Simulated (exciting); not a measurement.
**Electron–core-hole interaction in the F K spectrum of CaF2 (Fluorite)**

Aim: the F K absorption edge of CaF2 (Fluorite) with the electron–hole interaction treated explicitly, and what each term of the kernel does. The measurement to meet: F K-edge XANES, fluorescence yield on CaF2 powder, reported in Investigation of per- and polyfluoroalkyl substances (PFAS) in soils and sewage sludges by fluorine K-edge XANES spectroscopy and combustion ion chromatography (pmc:8989862, 2021), with white line at 688 eV, first feature above at 691.3 eV and second feature above at 694.7 eV.

Main program and level: exciting sodium; X-ray absorption, core-level Bethe-Salpeter equation, exchange and statically screened direct term, Tamm-Dancoff, all-electron LAPW+lo PBE.

Most raw output is cut from this account.

### Step 1. The structure

The structure is cubic, space group Fm-3m (No. 225). Conventional cell: a = 5.462 Å, b = 5.462 Å, c = 5.462 Å, α = 90.00°, β = 90.00°, γ = 90.00°. Ca has 8 F at 2.37 Å nearest. Nearest to F lie 4 Ca at 2.37 Å. Farther neighbours and most contacts between anions are not listed.

As a file:

```xyz
3
Lattice="0.0000 2.7310 2.7310 2.7310 0.0000 2.7310 2.7310 2.7310 0.0000" Properties=species:S:1:pos:R:3 pbc="T T T"
Ca    0.0000    0.0000    0.0000
F     4.0965    4.0965    4.0965
F     1.3655    1.3655    1.3655
```

Differences between curves are given as r.m.s. difference over r.m.s. height.

### Step 2. The self-consistent potential

The species files are the program's own, with muffin-tin radii set in the input.

The input, input.xml:

```
<input>
  <title>CaF2</title>
  <structure speciespath="." autormt="false" epslat="1.0e-5">
    <crystal>
      <basevect>0.0000000000 5.1608420454 5.1608420454</basevect>
      <basevect>5.1608420454 0.0000000000 5.1608420454</basevect>
      <basevect>5.1608420454 5.1608420454 0.0000000000</basevect>
    </crystal>
    <species speciesfile="Ca.xml" rmt="2.464">
      <atom coord="0.0000000000 0.0000000000 0.0000000000"/>
    </species>
    <species speciesfile="F.xml" rmt="1.871">
      <atom coord="0.7500000000 0.7500000000 0.7500000000"/>
      <atom coord="0.2500000000 0.2500000000 0.2500000000"/>
    </species>
  </structure>
  <groundstate do="fromscratch" xctype="GGA_PBE" ngridk="4 4 4" rgkmax="7" gmaxvr="14" nempty="8" swidth="0.001" maxscl="100" epsengy="1e-5"/>
</input>
```

Run with:

```sh
> OMP_NUM_THREADS=1 mpirun -n 4 exciting
```

Elapsed: 15 s, on 4 MPI ranks of Arm Neoverse V1, shared host.

The warnings file holds hints only, no warning.

The mesh shows a gap of 7.32 eV. Core levels (Dirac, from the valence top):

```csv
atom,level,energy (eV)
Ca,1s1/2,-3937.7
Ca,2s1/2,-403.0
Ca,2p1/2,-325.8
Ca,2p3/2,-322.1
F,1s1/2,-651.1
```

### Step 3. A richer basis for the empty states

Each species file gets more local orbitals, built from u and its energy derivative at 0.15 Ha and u at 0.9 Ha.

input.xml is that of step 2.

The input, SPECIES.xml, added lines:

```
<lo l="L">  <!-- L = 0, 1, 2 -->
  <wf matchingOrder="0" trialEnergy="0.1500" searchE="false"/>
  <wf matchingOrder="1" trialEnergy="0.1500" searchE="false"/>
  <wf matchingOrder="0" trialEnergy="0.9000" searchE="false"/>
</lo>
```

Run with:

```sh
> OMP_NUM_THREADS=1 mpirun -n 4 exciting
```

Wall time 16 s (4 MPI ranks).

Against the first ground state the total energy moves by -13 meV an atom and the gap by -0.02 eV.

### Step 4. Screening, kernels and BSE for F atom 2

The absorber has 4 Ca at 2.37 Å (tetrahedral, site symmetry -43m).

input.xml, as its differences from that of step 3:

```diff
@@ -16,3 +16,20 @@
   </structure>
-  <groundstate do="fromscratch" xctype="GGA_PBE" ngridk="4 4 4" rgkmax="7" gmaxvr="14" nempty="8" swidth="0.001" maxscl="100" epsengy="1e-5"/>
+  <groundstate do="skip" xctype="GGA_PBE" ngridk="4 4 4" rgkmax="7" gmaxvr="14" nempty="8" swidth="0.001" maxscl="100" epsengy="1e-5"/>
+  <xs xstype="BSE" ngridk="5 5 5" ngridq="5 5 5" vkloff="0.097 0.273 0.493" rgkmax="7" nempty="26" gqmax="3" lmaxapwwf="5" lmaxemat="2" broad="0.01654" tevout="true">
+    <energywindow intv="23.753 25.370" points="439"/>
+    <screening screentype="full" nempty="43"/>
+    <BSE xas="true" xasspecies="2" xasatom="1" xasedge="K" bsetype="singlet" nstlxas="1 22"/>
+    <qpointset>
+      <qpoint>0 0 0</qpoint>
+    </qpointset>
+    <plan>
+      <doonly task="xsgeneigvec"/>
+      <doonly task="writepmatxs"/>
+      <doonly task="scrgeneigvec"/>
+      <doonly task="scrwritepmat"/>
+      <doonly task="screen"/>
+      <doonly task="scrcoulint"/>
+      <doonly task="exccoulint"/>
+    </plan>
+  </xs>
 </input>
```

The input, input.xml for the last start (plan only):

```
  <plan>
    <doonly task="bse"/>
  </plan>
```

Run with:

```sh
> OMP_NUM_THREADS=1 mpirun -n 4 exciting
> OMP_NUM_THREADS=4 exciting
```

Run time: 15 min. Hardware: 4 MPI ranks.

Wall time by task: xsgeneigvec 4.9 s, writepmatxs 7.1 s, scrgeneigvec 4.3 s, scrwritepmat 2.5 s, screen 77 s, scrcoulint 6.1 min, exccoulint 5.7 min, bse 82 s.

The F K spectrum of F atom 2 (energy from the Kohn–Sham onset, core level to the lowest empty state found on the meshes used, 658.36 eV; the ground-state mesh sets it, and the shifted mesh has its lowest transition 0.20 eV above it; Im ε scaled to the maximum of the singlet run; cut below the end of the band set):

```
E (eV)  Im ε
  -5.5  0.02
  -5.0  0.03
  -4.5  0.03
  -4.0  0.05
  -3.5  0.07
  -3.0  0.11
  -2.5  0.22
  -2.0  0.56
  -1.5  0.96
  -1.0  0.47
  -0.5  0.42
   0.0  0.75
   0.5  0.79
   1.0  0.40
   1.5  0.27
   2.0  0.22
   2.5  0.21
   3.0  0.22
   3.5  0.23
   4.0  0.27
   4.5  0.36
   5.0  0.46
   5.5  0.32
   6.0  0.27
   6.5  0.25
   7.0  0.24
   7.5  0.27
   8.0  0.28
   8.5  0.29
   9.0  0.22
   9.5  0.17
  10.0  0.17
  10.5  0.16
  11.0  0.16
  11.5  0.16
  12.0  0.18
  12.5  0.21
  13.0  0.21
  13.5  0.18
  14.0  0.17
  14.5  0.17
  15.0  0.18
  15.5  0.18
  16.0  0.16
  16.5  0.15
  17.0  0.14
  17.5  0.13
  18.0  0.11
  18.5  0.10
  19.0  0.09
  19.5  0.07
  20.0  0.06
  20.5  0.06
  21.0  0.06
  21.5  0.06
  22.0  0.06
  22.5  0.08
  23.0  0.09
  23.5  0.11
  24.0  0.14
```

Maxima (height): -1.6 eV (1.00), 0.2 eV (0.89), 4.9 eV (0.46), 8.3 eV (0.29), 12.8 eV (0.22) and 15.3 eV (0.18).

The Hamiltonian has 5500 rows. The lowest groups of eigenvalues and the brightest ones, on the scale above (the program counts from the shifted mesh's onset, 0.20 eV higher). Core spinors bring spin-forbidden partners, so dark means forbidden by spin or by symmetry, and the shifted mesh splits states that symmetry would keep together:

| energy (eV) | states within 10 meV | relative strength |
| --- | --- | --- |
| -1.775 | 2 | dark |
| -1.611 | 3 | dark |
| -1.591 | 3 | 1.00 |
| -0.740 | 4 | dark |
| -0.629 | 2 | 8.1e-4 |
| -0.585 | 6 | dark |
| 0.184 | 4 | 0.13 |
| 0.196 | 2 | 0.039 |
| 0.259 | 4 | 0.079 |
| 4.823 | 2 | 0.047 |
| 5.055 | 2 | 0.064 |
| 5.072 | 2 | 0.055 |

### Step 5. Independent particles

input.xml, as its differences from that of step 4:

```diff
@@ -20,3 +20,3 @@
     <screening screentype="full" nempty="43"/>
-    <BSE xas="true" xasspecies="2" xasatom="1" xasedge="K" bsetype="singlet" nstlxas="1 22"/>
+    <BSE xas="true" xasspecies="2" xasatom="1" xasedge="K" bsetype="IP" nstlxas="1 22"/>
     <qpointset>
@@ -25,9 +25,3 @@
     <plan>
-      <doonly task="xsgeneigvec"/>
-      <doonly task="writepmatxs"/>
-      <doonly task="scrgeneigvec"/>
-      <doonly task="scrwritepmat"/>
-      <doonly task="screen"/>
-      <doonly task="scrcoulint"/>
-      <doonly task="exccoulint"/>
+      <doonly task="bse"/>
     </plan>
```

Run with:

```sh
> OMP_NUM_THREADS=4 exciting
```

It took 1.5 s on 4 threads.

Maxima (height): 1.3 eV (0.31), 3.7 eV (0.59), 7.6 eV (0.33), 10.1 eV (0.41) and 18.1 eV (0.33); 1 lower ones aren't listed. The spectrum differs from the singlet run by 82 % r.m.s. Moving the earlier curve by +3.3 eV leaves 44 %. The highest maximum lies at 3.7 eV (0.59), against -1.6 eV (1.00).

### Step 6. Exchange alone

input.xml, as its differences from that of step 5:

```diff
@@ -20,3 +20,3 @@
     <screening screentype="full" nempty="43"/>
-    <BSE xas="true" xasspecies="2" xasatom="1" xasedge="K" bsetype="IP" nstlxas="1 22"/>
+    <BSE xas="true" xasspecies="2" xasatom="1" xasedge="K" bsetype="RPA" nstlxas="1 22"/>
     <qpointset>
```

Run with:

```sh
> OMP_NUM_THREADS=4 exciting
```

It took 74 s on 4 threads.

Maxima (height): 1.3 eV (0.30), 3.7 eV (0.58), 7.6 eV (0.33), 10.1 eV (0.41) and 18.2 eV (0.34); 1 lower ones aren't listed. Against the independent-particle run the r.m.s. difference is 1 %.

### Step 7. Local-field cutoff

Changed against the first singlet run: cutoff of the screened term (bohr⁻¹) from 3 to 4.

input.xml, as its differences from that of step 6:

```diff
@@ -17,6 +17,6 @@
   <groundstate do="skip" xctype="GGA_PBE" ngridk="4 4 4" rgkmax="7" gmaxvr="14" nempty="8" swidth="0.001" maxscl="100" epsengy="1e-5"/>
-  <xs xstype="BSE" ngridk="5 5 5" ngridq="5 5 5" vkloff="0.097 0.273 0.493" rgkmax="7" nempty="26" gqmax="3" lmaxapwwf="5" lmaxemat="2" broad="0.01654" tevout="true">
+  <xs xstype="BSE" ngridk="5 5 5" ngridq="5 5 5" vkloff="0.097 0.273 0.493" rgkmax="7" nempty="26" gqmax="4" lmaxapwwf="5" lmaxemat="2" broad="0.01654" tevout="true">
     <energywindow intv="23.753 25.370" points="439"/>
     <screening screentype="full" nempty="43"/>
-    <BSE xas="true" xasspecies="2" xasatom="1" xasedge="K" bsetype="RPA" nstlxas="1 22"/>
+    <BSE xas="true" xasspecies="2" xasatom="1" xasedge="K" bsetype="singlet" nstlxas="1 22"/>
     <qpointset>
@@ -25,3 +25,5 @@
     <plan>
-      <doonly task="bse"/>
+      <doonly task="xsgeneigvec"/>
+      <doonly task="screen"/>
+      <doonly task="scrcoulint"/>
     </plan>
```

The input, input.xml for the exchange start (cutoff and plan only):

```
  gqmax="3"
  <plan>
    <doonly task="exccoulint"/>
  </plan>
```

The input, input.xml for the last start (plan only):

```
  <plan>
    <doonly task="bse"/>
  </plan>
```

Run with:

```sh
> OMP_NUM_THREADS=1 mpirun -n 4 exciting
> OMP_NUM_THREADS=1 mpirun -n 4 exciting
> OMP_NUM_THREADS=4 exciting
```

The job ended after 23 min (4 MPI ranks).

The spectrum differs from the singlet run by 7 % r.m.s. The highest maximum lies at -1.6 eV (1.08), against -1.6 eV (1.00). The first bright state moves from -1.59 to -1.63 eV. The kernels miss the short-range part of the Coulomb interaction, its components above their cutoff.

```
E (eV)  first run  this run
  -5.0       0.03      0.03
  -4.0       0.05      0.05
  -3.0       0.11      0.12
  -2.0       0.56      0.66
  -1.0       0.47      0.48
   0.0       0.75      0.80
   1.0       0.40      0.38
   2.0       0.22      0.22
   3.0       0.22      0.23
   4.0       0.27      0.28
   5.0       0.46      0.45
   6.0       0.27      0.27
   7.0       0.24      0.23
   8.0       0.28      0.27
   9.0       0.22      0.21
  10.0       0.17      0.16
  11.0       0.16      0.15
  12.0       0.18      0.18
  13.0       0.21      0.21
  14.0       0.17      0.16
  15.0       0.18      0.17
  16.0       0.16      0.15
  17.0       0.14      0.13
  18.0       0.11      0.11
  19.0       0.09      0.08
  20.0       0.06      0.06
  21.0       0.06      0.06
  22.0       0.06      0.06
  23.0       0.09      0.09
  24.0       0.14      0.13
```

### Step 8. Coarser mesh

Changed against the first singlet run: k mesh from 5×5×5 to 3×3×3.

input.xml, as its differences from that of step 7:

```diff
@@ -17,3 +17,3 @@
   <groundstate do="skip" xctype="GGA_PBE" ngridk="4 4 4" rgkmax="7" gmaxvr="14" nempty="8" swidth="0.001" maxscl="100" epsengy="1e-5"/>
-  <xs xstype="BSE" ngridk="5 5 5" ngridq="5 5 5" vkloff="0.097 0.273 0.493" rgkmax="7" nempty="26" gqmax="4" lmaxapwwf="5" lmaxemat="2" broad="0.01654" tevout="true">
+  <xs xstype="BSE" ngridk="3 3 3" ngridq="3 3 3" vkloff="0.097 0.273 0.493" rgkmax="7" nempty="26" gqmax="3" lmaxapwwf="5" lmaxemat="2" broad="0.01654" tevout="true">
     <energywindow intv="23.753 25.370" points="439"/>
@@ -26,4 +26,8 @@
       <doonly task="xsgeneigvec"/>
+      <doonly task="writepmatxs"/>
+      <doonly task="scrgeneigvec"/>
+      <doonly task="scrwritepmat"/>
       <doonly task="screen"/>
       <doonly task="scrcoulint"/>
+      <doonly task="exccoulint"/>
     </plan>
```

The input, input.xml for the last start (plan only):

```
  <plan>
    <doonly task="bse"/>
  </plan>
```

Run with:

```sh
> OMP_NUM_THREADS=1 mpirun -n 4 exciting
> OMP_NUM_THREADS=4 exciting
```

Wall time 1.9 min (4 MPI ranks).

These settings are cheaper. Against the singlet run the r.m.s. difference is 7 %. The first bright state moves from -1.59 to -1.55 eV. The lowest bare transition of this run lies at 0.53 eV, against 0.20. A coarse mesh samples few band energies, and it inflates the long-range part of the attraction.

| E (eV) | first run | this run |
| --- | --- | --- |
| -5.0 | 0.03 | 0.03 |
| -4.0 | 0.05 | 0.04 |
| -3.0 | 0.11 | 0.10 |
| -2.0 | 0.56 | 0.49 |
| -1.0 | 0.47 | 0.51 |
| 0.0 | 0.75 | 0.68 |
| 1.0 | 0.40 | 0.43 |
| 2.0 | 0.22 | 0.23 |
| 3.0 | 0.22 | 0.22 |
| 4.0 | 0.27 | 0.25 |
| 5.0 | 0.46 | 0.44 |
| 6.0 | 0.27 | 0.29 |
| 7.0 | 0.24 | 0.24 |
| 8.0 | 0.28 | 0.34 |
| 9.0 | 0.22 | 0.19 |
| 10.0 | 0.17 | 0.17 |
| 11.0 | 0.16 | 0.15 |
| 12.0 | 0.18 | 0.18 |
| 13.0 | 0.21 | 0.21 |
| 14.0 | 0.17 | 0.17 |
| 15.0 | 0.18 | 0.19 |
| 16.0 | 0.16 | 0.17 |
| 17.0 | 0.14 | 0.13 |
| 18.0 | 0.11 | 0.11 |
| 19.0 | 0.09 | 0.09 |
| 20.0 | 0.06 | 0.07 |
| 21.0 | 0.06 | 0.07 |
| 22.0 | 0.06 | 0.07 |
| 23.0 | 0.09 | 0.10 |
| 24.0 | 0.14 | 0.14 |

### Step 9. The levels of theory side by side

```
  level  curve passes 0.15 (eV)  highest maximum (eV)  its height
     IP                     0.7                   3.7        0.59
    RPA                     0.7                   3.7        0.58
singlet                    -2.7                  -1.6        1.00
```

| E (eV) | IP | RPA | singlet |
| --- | --- | --- | --- |
| -5.0 | 0.01 | 0.01 | 0.03 |
| -4.0 | 0.01 | 0.01 | 0.05 |
| -3.0 | 0.01 | 0.01 | 0.11 |
| -2.0 | 0.02 | 0.02 | 0.56 |
| -1.0 | 0.03 | 0.02 | 0.47 |
| 0.0 | 0.06 | 0.06 | 0.75 |
| 1.0 | 0.25 | 0.24 | 0.40 |
| 2.0 | 0.25 | 0.25 | 0.22 |
| 3.0 | 0.37 | 0.36 | 0.22 |
| 4.0 | 0.49 | 0.49 | 0.27 |
| 5.0 | 0.21 | 0.21 | 0.46 |
| 6.0 | 0.17 | 0.17 | 0.27 |
| 7.0 | 0.28 | 0.27 | 0.24 |
| 8.0 | 0.31 | 0.31 | 0.28 |
| 9.0 | 0.28 | 0.28 | 0.22 |
| 10.0 | 0.40 | 0.40 | 0.17 |
| 11.0 | 0.34 | 0.35 | 0.16 |
| 12.0 | 0.26 | 0.26 | 0.18 |
| 13.0 | 0.21 | 0.22 | 0.21 |
| 14.0 | 0.22 | 0.22 | 0.17 |
| 15.0 | 0.24 | 0.25 | 0.18 |
| 16.0 | 0.24 | 0.24 | 0.16 |
| 17.0 | 0.28 | 0.28 | 0.14 |
| 18.0 | 0.33 | 0.34 | 0.11 |
| 19.0 | 0.26 | 0.27 | 0.09 |
| 20.0 | 0.21 | 0.21 | 0.06 |
| 21.0 | 0.13 | 0.14 | 0.06 |
| 22.0 | 0.11 | 0.11 | 0.06 |
| 23.0 | 0.09 | 0.09 | 0.09 |
| 24.0 | 0.11 | 0.11 | 0.14 |

### Step 10. Against the measurement

The computed energies are raised by 31.2 eV, which puts the computed line on the measured white line. Each other feature is matched to a computed maximum within 0.8 eV or a fifth of its distance from that line, whichever is more; this matching is ours and leans towards agreement, and the line to align on was chosen with computed spectra in view. The paper's table may not list every feature of the spectrum.

```
             feature  measured (eV)             BSE (eV)  its height  difference (eV)
          white line            688                688.0        1.00              set
 first feature above          691.3  none; nearest 689.8                             
second feature above          694.7                694.5        0.46             -0.2
```

### Step 11. Outcome

| Item | Value |
| --- | --- |
| absorber and edge | F K, atom 2 |
| surroundings | 4 Ca at 2.37 Å (tetrahedral, site symmetry -43m) |
| first bright state | -1.59 eV from the Kohn–Sham onset, on this mesh |
| highest maximum | -1.6 eV |
| cost of the BSE run | 15 min on 4 MPI ranks of Arm Neoverse V1, shared host; the last task ran on as many threads |

In words: Against pmc:8989862, the one separation that can be compared is off by -0.2 eV; no computed maximum stands for the first feature above. Is a core exciton bound? Yes on this mesh: the first bright state (over 5 % of the brightest) lies at -1.59 eV from the Kohn–Sham onset and at -1.79 eV from the lowest bare transition of its own mesh; weaker or dark states reach down to -1.78 eV. Changing the cutoff of the screened term (bohr⁻¹) from 3 to 4 alters the spectrum by 7 % r.m.s. Exchange alone changes the independent-particle spectrum by 1.5 % r.m.s. With 125 k points the binding energies are rough. The kernel cutoff is low for a compact core orbital, so the effect of exchange is a lower bound. The zero comes from the unshifted 4×4×4 ground-state mesh; it is exact only where the band minimum lies on that mesh. The Kohn–Sham onset, 658 eV, is no photon energy: the scale needs a rigid shift. Bands and screening come from semilocal DFT, whose small gap overscreens. Vibrations and energy-dependent lifetimes are left out. The structure is a published determination, not relaxed.

[Logs are printed without paths, hosts, clocks, repeated set-up lines and the standing remarks that a program may print on its own settings, such as how far it seeks lower states.]

[Hosts, paths, dates, database ids (printed as entryN), source tags and the programs' standing remarks are cut or masked in the printed files.]
